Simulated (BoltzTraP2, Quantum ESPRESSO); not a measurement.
# TlCl: band edges, effective masses and transport, part 6 of 6

How do electrons and holes move in TlCl? Find the band edges, their curvature and the transport coefficients against doping.

Quantum ESPRESSO 7.5; DFT LDA, scalar-relativistic, plane waves, GBRV ultrasoft pseudopotentials.

So far, hole density-of-states mass at 300 K (m_e): step 8 (transport from the interpolated bands) 0.73.

The database entry behind the starting cell differs from later determinations by our own check (0.1 to 0.3 % short, probably kX units), so it need not match the best structure at ambient conditions.

## 9. BoltzTraP2

BoltzTraP2 reads the same dense bands, as an independent check.

This step: DFT LDA, scalar-relativistic, plane waves, GBRV ultrasoft pseudopotentials; rigid bands, constant relaxation time (BoltzTraP2 26.3.1).

Launch:

```bash
$ btp2 -vv -n 4 interpolate -m 10 -e -0.2 -E 0.2 x.save
$ btp2 -vv -n 4 integrate interpolation.bt2 200:900:200
```

Numbers of over 12 decimals in the logs are rounded to 6 here.

The program printed:

```text
[... loader messages cut ...]
INFO    │ successfully loaded a Quantum ESPRESSO calculation
INFO    │ Fermi energy: 0.252650
INFO    │ Number of independent second-order linear response tensors: 1
INFO    │ Nvalence (before BANDANA) = 20
INFO    │ BANDANA output
INFO    │ 6 0.017521 0.155594 True
INFO    │ 7 0.107072 0.196363 True
INFO    │ 8 0.113808 0.196599 True
INFO    │ 9 0.159974 0.252650 True
INFO    │ 10 0.309257 0.519589 True
INFO    │ 11 0.318764 0.524715 True
INFO    │ 12 0.318764 0.558222 True
INFO    │ Nvalence (after BANDANA chops off low and high lying bands) = 8.0
INFO    │ there are 220 irreducible k points in the input
INFO    │ 2200 irreducible k points have been requested
INFO    │ 48 unique rotations
INFO    │ 105600 total k points in the sphere
INFO    │ 2633 irreducible k points have been generated
INFO    │ the interpolation took 0.73 s
INFO    │ about to save the results to <dir>
INFO    │ saving the results took 0.137 s
INFO    │ successfully loaded a BT2 calculation
INFO    │ Fermi energy: 0.252650
INFO    │ sucessfully loaded interpolation.bt2
INFO    │ rebuilding the bands took 0.866 s
INFO    │ computing the DOS took 0.591 s
INFO    │ smoothing the DOS took 0.000944 s
INFO    │ Temperatures: [200. 400. 600. 800.]
INFO    │ Fermi level from DFT: 0.252650
INFO    │ Refined Fermi level: 0.281078
INFO    │ Intrinsic chemical potential for each T: [0.28107816 0.28107816 0.28107816 0.28107816]
INFO    │ Chemical potentials: [0.04081597 0.04113252 0.04144908 ... 0.53431894 0.5346355  0.53495205]
INFO    │ computing the FD moments took 0.797 s
INFO    │ trace output file: interpolation.trace
INFO    │ conductivity/seebeck output file: interpolation.condtens
INFO    │ Hall coefficient output file: interpolation.halltens
INFO    │ JSON output file: interpolation.btj
```

Elapsed: 7.1 s, on 4 threads of Arm Neoverse V2, shared host; peak memory 0.66 GiB.

Resolved: 1.6 or more steps of the interpolation mesh to the thermal or Fermi wavevector, and some 400 points in the thermal shell; interpolated between the rows of .condtens and .halltens to the stated doping; x, y and z agree. Transport, by row, the first 40 of 48 rows:

| T (K) | doping (cm^-3, + holes) | mu - E_VBM (eV) | S x (uV/K) | sigma/tau x (1/(Ω m s)) | kappa_e/tau x (W/(m K s)) | R_H xyz, B along z (cm³/C) | resolved by the mesh |
| --- | --- | --- | --- | --- | --- | --- | --- |
| 200 | -1.00e21 | 2.038 | -16.3 | 8.97e19 | 4.15e14 | -0.00622 | no |
| 200 | -3.00e20 | 1.855 | -36.8 | 3.62e19 | 1.53e14 | -0.0182 | no |
| 200 | -1.00e20 | 1.718 | -34.4 | 1.36e19 | 6.06e13 | -0.0554 | no |
| 200 | -3.00e19 | 1.621 | -73.8 | 4.22e18 | 1.92e13 | -0.195 | no |
| 200 | -1.00e19 | 1.575 | -157.9 | 1.43e18 | 5.52e12 | -0.596 | no |
| 200 | -1.00e18 | 1.52 | -318 | 1.46e17 | 6.31e11 | -5.94 | no |
| 200 | 1.00e18 | 0.0371 | 391.6 | 8.79e16 | 3.30e11 | 5.4 | no |
| 200 | 1.00e19 | -0.0089 | 206 | 8.52e17 | 3.19e12 | 0.545 | no |
| 200 | 3.00e19 | -0.0407 | 123.9 | 2.48e18 | 9.97e12 | 0.18 | no |
| 200 | 1.00e20 | -0.0991 | 77 | 7.43e18 | 3.32e13 | 0.055 | no |
| 200 | 3.00e20 | -0.1912 | 44 | 1.96e19 | 8.69e13 | 0.0172 | no |
| 200 | 1.00e21 | -0.3626 | 25.2 | 4.36e19 | 2.49e14 | 0.00553 | yes |
| 400 | -1.00e21 | 2.035 | -37.8 | 8.74e19 | 8.22e14 | -0.0064 | yes |
| 400 | -3.00e20 | 1.844 | -62.1 | 3.31e19 | 3.14e14 | -0.02 | no |
| 400 | -1.00e20 | 1.71 | -81.1 | 1.28e19 | 1.20e14 | -0.0587 | no |
| 400 | -3.00e19 | 1.609 | -145.9 | 4.11e18 | 3.44e13 | -0.196 | no |
| 400 | -1.00e19 | 1.55 | -227.2 | 1.40e18 | 1.08e13 | -0.589 | no |
| 400 | -1.00e18 | 1.461 | -417.9 | 1.41e17 | 1.07e12 | -5.92 | no |
| 400 | 1.00e18 | 0.1119 | 488.9 | 7.90e16 | 5.85e11 | 5.53 | yes |
| 400 | 1.00e19 | 0.0284 | 294.4 | 7.80e17 | 5.87e12 | 0.554 | yes |
| 400 | 3.00e19 | -0.0181 | 207.5 | 2.28e18 | 1.77e13 | 0.185 | yes |
| 400 | 1.00e20 | -0.0866 | 126.7 | 7.12e18 | 5.81e13 | 0.0552 | no |
| 400 | 3.00e20 | -0.1837 | 70.9 | 1.86e19 | 1.64e14 | 0.0181 | yes |
| 400 | 1.00e21 | -0.355 | 42.5 | 4.61e19 | 4.67e14 | 0.00479 | yes |
| 600 | -1.00e21 | 2.029 | -57.1 | 8.64e19 | 1.21e15 | -0.00646 | yes |
| 600 | -3.00e20 | 1.83 | -90 | 3.19e19 | 4.64e14 | -0.0206 | yes |
| 600 | -1.00e20 | 1.694 | -125.1 | 1.23e19 | 1.76e14 | -0.0599 | no |
| 600 | -3.00e19 | 1.585 | -198.5 | 3.94e18 | 5.10e13 | -0.198 | yes |
| 600 | -1.00e19 | 1.513 | -283.4 | 1.34e18 | 1.66e13 | -0.593 | yes |
| 600 | -1.00e18 | 1.386 | -477.2 | 1.35e17 | 1.63e12 | -5.94 | yes |
| 600 | 1.00e18 | 0.2027 | 548.3 | 7.22e16 | 8.00e11 | 5.58 | yes |
| 600 | 1.00e19 | 0.0806 | 352.1 | 7.16e17 | 8.02e12 | 0.558 | yes |
| 600 | 3.00e19 | 0.0174 | 261.9 | 2.11e18 | 2.40e13 | 0.186 | yes |
| 600 | 1.00e20 | -0.0654 | 171.6 | 6.67e18 | 7.95e13 | 0.0555 | yes |
| 600 | 3.00e20 | -0.1704 | 105.6 | 1.77e19 | 2.34e14 | 0.0181 | yes |
| 600 | 1.00e21 | -0.3404 | 69.4 | 4.52e19 | 7.16e14 | 0.00464 | yes |
| 800 | -1.00e21 | 2.021 | -74.8 | 8.54e19 | 1.56e15 | -0.00648 | yes |
| 800 | -3.00e20 | 1.812 | -116.8 | 3.10e19 | 5.91e14 | -0.0209 | yes |
| 800 | -1.00e20 | 1.67 | -164.9 | 1.17e19 | 2.23e14 | -0.061 | no |
| 800 | -3.00e19 | 1.552 | -244.7 | 3.74e18 | 6.72e13 | -0.201 | yes |

Where its mesh resolves the carriers it lies within 1 µV/K of the own sums, in the mean over directions.

## 10. Outcome

* gap: 1.540 eV, direct
* valence-band maximum: X
* conduction-band minimum: X
* electron masses (mₑ): 0.123, 0.248, 0.248
* electron valleys: 3
* hole masses (mₑ): 0.168, 0.492, 0.492
* hole valleys: 3
* Seebeck coefficient at 300 K, n-type 1e19 cm⁻³ (x, y, z): -191, -191, -191 µV/K
* Seebeck coefficient at 300 K, p-type 1e19 cm⁻³ (x, y, z): 258, 258, 258 µV/K

What this shows: TlCl has a direct gap of 1.54 eV at this level, from X to X, with conductivity masses of 0.19 mₑ (from the curvature) for electrons and 0.3 mₑ for holes. The conduction valley is anisotropic: its heaviest mass is 2.0 times its lightest. At 1e20 cm⁻³ and 300 K the power factor over τ is larger for holes, by a factor of 1.5; equal relaxation times are assumed, which favours heavy bands. BoltzTraP2 and the finer own interpolation differ by 0 µV/K in the median over 11 shared points, 1 at most. Between 1e17 and 1e18 cm⁻³ the Seebeck coefficient of holes falls by 198 µV/K, the (k/e) ln 10 = 198 µV/K a decade of a non-degenerate gas. The Lorenz number goes from 1.80 there (1.86 for one parabolic band at constant τ) to 2.43 at 1e21 cm⁻³, near the degenerate limit of 2.44, in 1e-8 V²/K². Semilocal functionals usually give gaps that are too small, and light masses that are too light along with them. Spin–orbit coupling is left out, which can shift and split bands of the heavier elements.

[Launcher and loader lines and one remark on files are left out of these logs.]

[Logs are printed without paths, hosts, clocks, repeated set-up lines and the standing remarks that a program may print on its own settings, such as how far it seeks lower states.]

[Hosts, paths, dates, database ids (printed as entryN), source tags and the programs' standing remarks are cut or masked in the printed files.]
